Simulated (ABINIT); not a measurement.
# A GW run on MoSe2 (P6_3/mmc) in ABINIT, with inputs changed

Aim: change inputs of a GW run on MoSe2 (P6_3/mmc) and see what moves.

Program: ABINIT 10.8.3. Level of theory: PBE and many-body steps on it, plane waves. Results are calculated unless marked as measured.

Report form: the programs' logs are mostly left out.

The database entry behind the starting cell has ideal inner coordinates that were not refined, so it need not match the best structure at ambient conditions.

## (1) The starting structure

The structure is hexagonal, space group P6_3/mmc (No. 194). The conventional cell has a = 3.288 Å, b = 3.288 Å, c = 12.900 Å, α = 90.00°, β = 90.00°, γ = 120.00°. Nearest to Mo lie 6 Se at 2.49 Å. Nearest to Se lie 3 Mo at 2.49 Å. Farther neighbours and most contacts between anions are not listed.

Coordinates:

```cif
data_structure
_symmetry_space_group_name_H-M 'P 1'
_symmetry_Int_Tables_number 1
_cell_length_a 3.2880
_cell_length_b 3.2880
_cell_length_c 12.9000
_cell_angle_alpha 90.000
_cell_angle_beta 90.000
_cell_angle_gamma 120.000
_cell_volume 120.78
loop_
_atom_site_label
_atom_site_type_symbol
_atom_site_fract_x
_atom_site_fract_y
_atom_site_fract_z
_atom_site_occupancy
Mo1 Mo 0.33333 0.66667 0.25000 1
Mo2 Mo 0.66667 0.33333 0.75000 1
Se3 Se 0.33333 0.66667 0.62500 1
Se4 Se 0.66667 0.33333 0.12500 1
Se5 Se 0.33333 0.66667 0.87500 1
Se6 Se 0.66667 0.33333 0.37500 1
```

The cell and positions come from the Crystallography Open Database and are kept as given unless a step says otherwise.

## (2) Screening, 3×3×1 mesh, 120 bands, screening to 108.8 eV

This step: ABINIT 10.8.3; RPA screening on PBE, plane waves, norm-conserving pseudopotentials.

The RPA dielectric matrix is built and inverted for each q.

File run.abi:

```
acell 3*1.0 Angstrom
rprim 
  3.287999999975 0.000000000006 0.000000000000
  -1.643999999993 2.847491527619 0.000000000000
  0.000000000000 0.000000000000 12.900000000000
ntypat 2
znucl 42 34
natom 6
typat 1 1 2 2 2 2
xred 
  0.333333333333 0.666666666667 0.250000000000
  0.666666666667 0.333333333333 0.750000000000
  0.333333333333 0.666666666667 0.625000000000
  0.666666666667 0.333333333333 0.125000000000
  0.333333333333 0.666666666667 0.875000000000
  0.666666666667 0.333333333333 0.375000000000
pp_dirpath "pseudos"
pseudos "Mo.upf, Se.upf"
ecut 39
ngkpt 3 3 1
nshiftk 1
shiftk 0 0 0
kptopt 1
chksymbreak 0
istwfk *1
occopt 1
irdwfk 1
optdriver 3
nband 120
ecuteps 4
inclvkb 2
awtr 1
symchi 1
indata_prefix "in"
outdata_prefix "out"
tmpdata_prefix "tmp"
```

Run with:

```sh
OMP_NUM_THREADS=1 mpirun -n 8 abinit run.abi > log
```

Elapsed: 21 s, on 8 MPI ranks of Arm Neoverse V1, shared host; peak memory 2.1 GiB.

Numbers from this step:

```yaml
eps_infinity_with_local_fields_on_this_mesh_along_the_program_s_q_direction: 18.65
the_same_without_local_fields: 21.00
plasma_frequency: 32.41 eV
plane_waves_in_the_screening_matrix: 303
```

Local fields lower ε∞ by 11 %. On a Γ-centred mesh this coarse the value itself is usually too large, while a short band sum pulls it down.

## (3) Base

The self-energy is evaluated for the states that the input lists, and the levels follow from it, in one-shot runs by the linearised quasiparticle equation.

This step: G0W0 on PBE, plane waves, norm-conserving pseudopotentials.

run.abi, as its differences from that of step 2:

```diff
@@ -27,8 +27,17 @@
 irdwfk 1
-optdriver 3
+optdriver 4
 nband 120
+gwcalctyp 0
+ecutsigx 39
+symsigma 1
+nkptgw 2
+kptgw 
+  0.0000000000 0.0000000000 0.0000000000
+  0.3333333333 0.3333333333 0.0000000000
+bdgw 
+  45 48
+  45 48
 ecuteps 4
-inclvkb 2
-awtr 1
-symchi 1
+irdscr 1
+ppmodel 1
 indata_prefix "in"
```

Wall time 7.8 s (8 MPI ranks); peak memory 1.7 GiB; 62 s of CPU time.

Numbers from this step:

```yaml
g0w0_gap_on_the_points_computed: 1.657 eV
starting_gap_on_the_mesh: 0.8833 eV
k_of_the_valence_top: 0, 0, 0
k_of_the_conduction_bottom: 0.3333, 0.3333, 0
z_at_the_valence_top: 0.785
z_at_the_conduction_bottom: 0.778
least_direct_g0w0_gap_on_the_computed_points: 2.068 eV
```

The gap on the mesh goes from 0.88 eV to 1.66 eV, a correction of +0.77 eV.

## (4) No symmetry in the self-energy

run.abi, as its differences from that of step 3:

```diff
@@ -31,3 +31,3 @@
 ecutsigx 39
-symsigma 1
+symsigma 0
 nkptgw 2
```

Elapsed: 11 s, on 8 MPI ranks; peak memory 1.7 GiB.

Numbers from this step:

| Property | Result |
| --- | --- |
| G0W0 gap on the points computed | 1.657 eV |
| starting gap on the mesh | 0.8833 eV |
| k of the valence top | 0, 0, 0 |
| k of the conduction bottom | 0.3333, 0.3333, 0 |
| Z at the valence top | 0.785 |
| Z at the conduction bottom | 0.778 |
| least direct G0W0 gap on the computed points | 2.068 eV |

Against G0W0 in ABINIT (3×3×1 mesh, 120 bands, screening to 108.8 eV, Godby-Needs plasmon pole), the gap moves by +0.000 eV.

## (5) Broadening of the poles

run.abi, as its differences from that of step 4:

```diff
@@ -31,3 +31,3 @@
 ecutsigx 39
-symsigma 0
+symsigma 1
 nkptgw 2
@@ -42,2 +42,3 @@
 ppmodel 1
+zcut 1.0 eV
 indata_prefix "in"
```

The job ended after 8.1 s (8 MPI ranks; peak memory 1.7 GiB).

This step gave:

```yaml
g0w0_gap_on_the_points_computed: 1.657 eV
starting_gap_on_the_mesh: 0.8833 eV
k_of_the_valence_top: 0, 0, 0
k_of_the_conduction_bottom: 0.3333, 0.3333, 0
least_direct_g0w0_gap_on_the_computed_points: 2.068 eV
```

Against G0W0 in ABINIT (3×3×1 mesh, 120 bands, screening to 108.8 eV, Godby-Needs plasmon pole), the gap moves by +0.000 eV.

## (6) Smaller part of the screening matrix

run.abi, as its differences from that of step 5:

```diff
@@ -39,6 +39,5 @@
   45 48
-ecuteps 4
+ecuteps 2
 irdscr 1
 ppmodel 1
-zcut 1.0 eV
 indata_prefix "in"
```

Wall time 6.2 s (8 MPI ranks); peak memory 1.5 GiB; 49 s of CPU time.

This step gave:

- G0W0 gap on the points computed: 1.608 eV
- starting gap on the mesh: 0.8833 eV
- k of the valence top: 0, 0, 0
- k of the conduction bottom: 0.3333, 0.3333, 0
- Z at the valence top: 0.793
- Z at the conduction bottom: 0.787
- least direct G0W0 gap on the computed points: 2.076 eV

## (7) Scissors in G

run.abi, as its differences from that of step 6:

```diff
@@ -39,5 +39,6 @@
   45 48
-ecuteps 2
+ecuteps 4
 irdscr 1
 ppmodel 1
+mbpt_sciss 0.5 eV
 indata_prefix "in"
```

Elapsed: 7.8 s, on 8 MPI ranks; peak memory 1.7 GiB; 62 s of CPU time.

This step gave:

```
G0W0 gap on the points computed              : 1.705 eV
starting gap on the mesh                     : 0.8833 eV
k of the valence top                         : 0, 0, 0
k of the conduction bottom                   : 0.3333, 0.3333, 0
Z at the valence top                         : 0.787
Z at the conduction bottom                   : 0.78
least direct G0W0 gap on the computed points : 2.118 eV
```

## (8) Screening cutoff above the file's

run.abi, as its differences from that of step 7:

```diff
@@ -39,6 +39,5 @@
   45 48
-ecuteps 4
+ecuteps 16
 irdscr 1
 ppmodel 1
-mbpt_sciss 0.5 eV
 indata_prefix "in"
```

Run time: 7.8 s. Hardware: 8 MPI ranks; peak memory 1.7 GiB; 62 s of CPU time.

The run ended normally, though the input holds a fault or crude settings.

The fault put into this input: screening cutoff above the file's. It printed a gap of 1.66 eV, the value of the sound run: the program fell back on what its files hold, so an unchanged gap is no proof of convergence.

## (9) A keyword of another program

run.abi, as its differences from that of step 8:

```diff
@@ -39,5 +39,6 @@
   45 48
-ecuteps 16
+ecuteps 4
 irdscr 1
 ppmodel 1
+ENCUTGW 100
 indata_prefix "in"
```

Wall time 0.71 s (8 MPI ranks); peak memory 0.05 GiB.

The run stopped with an error after 0.71 s.

The program's words: Found token: `ENCUTGW` in the input file. This name is not one of the registered input variable names (see Action: check your input file. Perhaps you mistyped the input variable, or specified "img", although this was not permitted for this input variable.

The fault put into this input: a keyword of another program.

## (10) The runs together

Times are wall times on 8 MPI ranks of Arm Neoverse V1, shared host, good to a factor of about two. A run's time includes the screening step that it read.

```csv
run,mesh,bands,screening cutoff (eV),DFT gap (eV),gap on the mesh (eV),direct (eV),ε∞ used,time
base,3×3×1,120,108.8,0.883,1.657,2.068,18.65,29 s
no symmetry in the self-energy,3×3×1,120,108.8,0.883,1.657,2.068,18.65,33 s
broadening of the poles,3×3×1,120,108.8,0.883,1.657,2.068,18.65,29 s
smaller part of the screening matrix,3×3×1,120,54.4,0.883,1.608,2.076,18.65,28 s
scissors in G,3×3×1,120,108.8,0.883,1.705,2.118,18.65,29 s
```

## (11) What came out

| Item | Value |
| --- | --- |
| base | 1.657 eV |
| no symmetry in the self-energy | 1.657 eV |
| broadening of the poles | 1.657 eV |
| smaller part of the screening matrix | 1.608 eV |
| scissors in G | 1.705 eV |
| known limits | not at the basis limit; exchange with frozen shells missing; no spin-orbit coupling; coarse k mesh |

**Reading.** No symmetry in the self-energy: no change against base (keys changed: symsigma). Broadening of the poles: no change against base (keys changed: zcut). Smaller part of the screening matrix: −0.049 eV against base (keys changed: ecuteps). Scissors in G: +0.048 eV against base (keys changed: mbpt_sciss). Bands and cutoff are finite, so the gap is not at the basis limit. The miss can reach some tenths of an eV and take either sign; the mesh is an error of its own. In the G0W0 runs levels were corrected at 2 k points alone, so a gap called «on the mesh» is the least over those, and an edge elsewhere would be missed. The 3×3×1 mesh is coarse for this cell, which bears on the long-range parts of exchange and screening. The norm-conserving file of at least one element keeps a d shell over frozen s and p shells of the same row. Exchange with those shells is missing from the self-energy, an error of 0.3 to 0.9 eV in cases checked, whose sign depends on which edge lies on those atoms. The many-body steps are scalar-relativistic: spin-orbit coupling is not in them.

[Paths, hosts, dates, memory and timing lines, banners, echoed tables and standing remarks are left out of the program output.]

[Logs are printed without paths, hosts, clocks, repeated set-up lines and the standing remarks that a program may print on its own settings, such as how far it seeks lower states.]

[Runs of the session that timed out or met a known fault of the program may be left out.]

[Hosts, paths, dates, database ids (printed as entryN), source tags and the programs' standing remarks are cut or masked in the printed files.]

[G0W0 gaps are taken among the corrected bands and points alone; a level outside them can change the order at an edge.]

[Where the unnamed code stands beside ABINIT at settings called matched, ABINIT's density can come from a denser mesh and the files from another edition; pairs whose starting gaps differed by over 0.03 eV were left out, so agreement reads better than it is.]
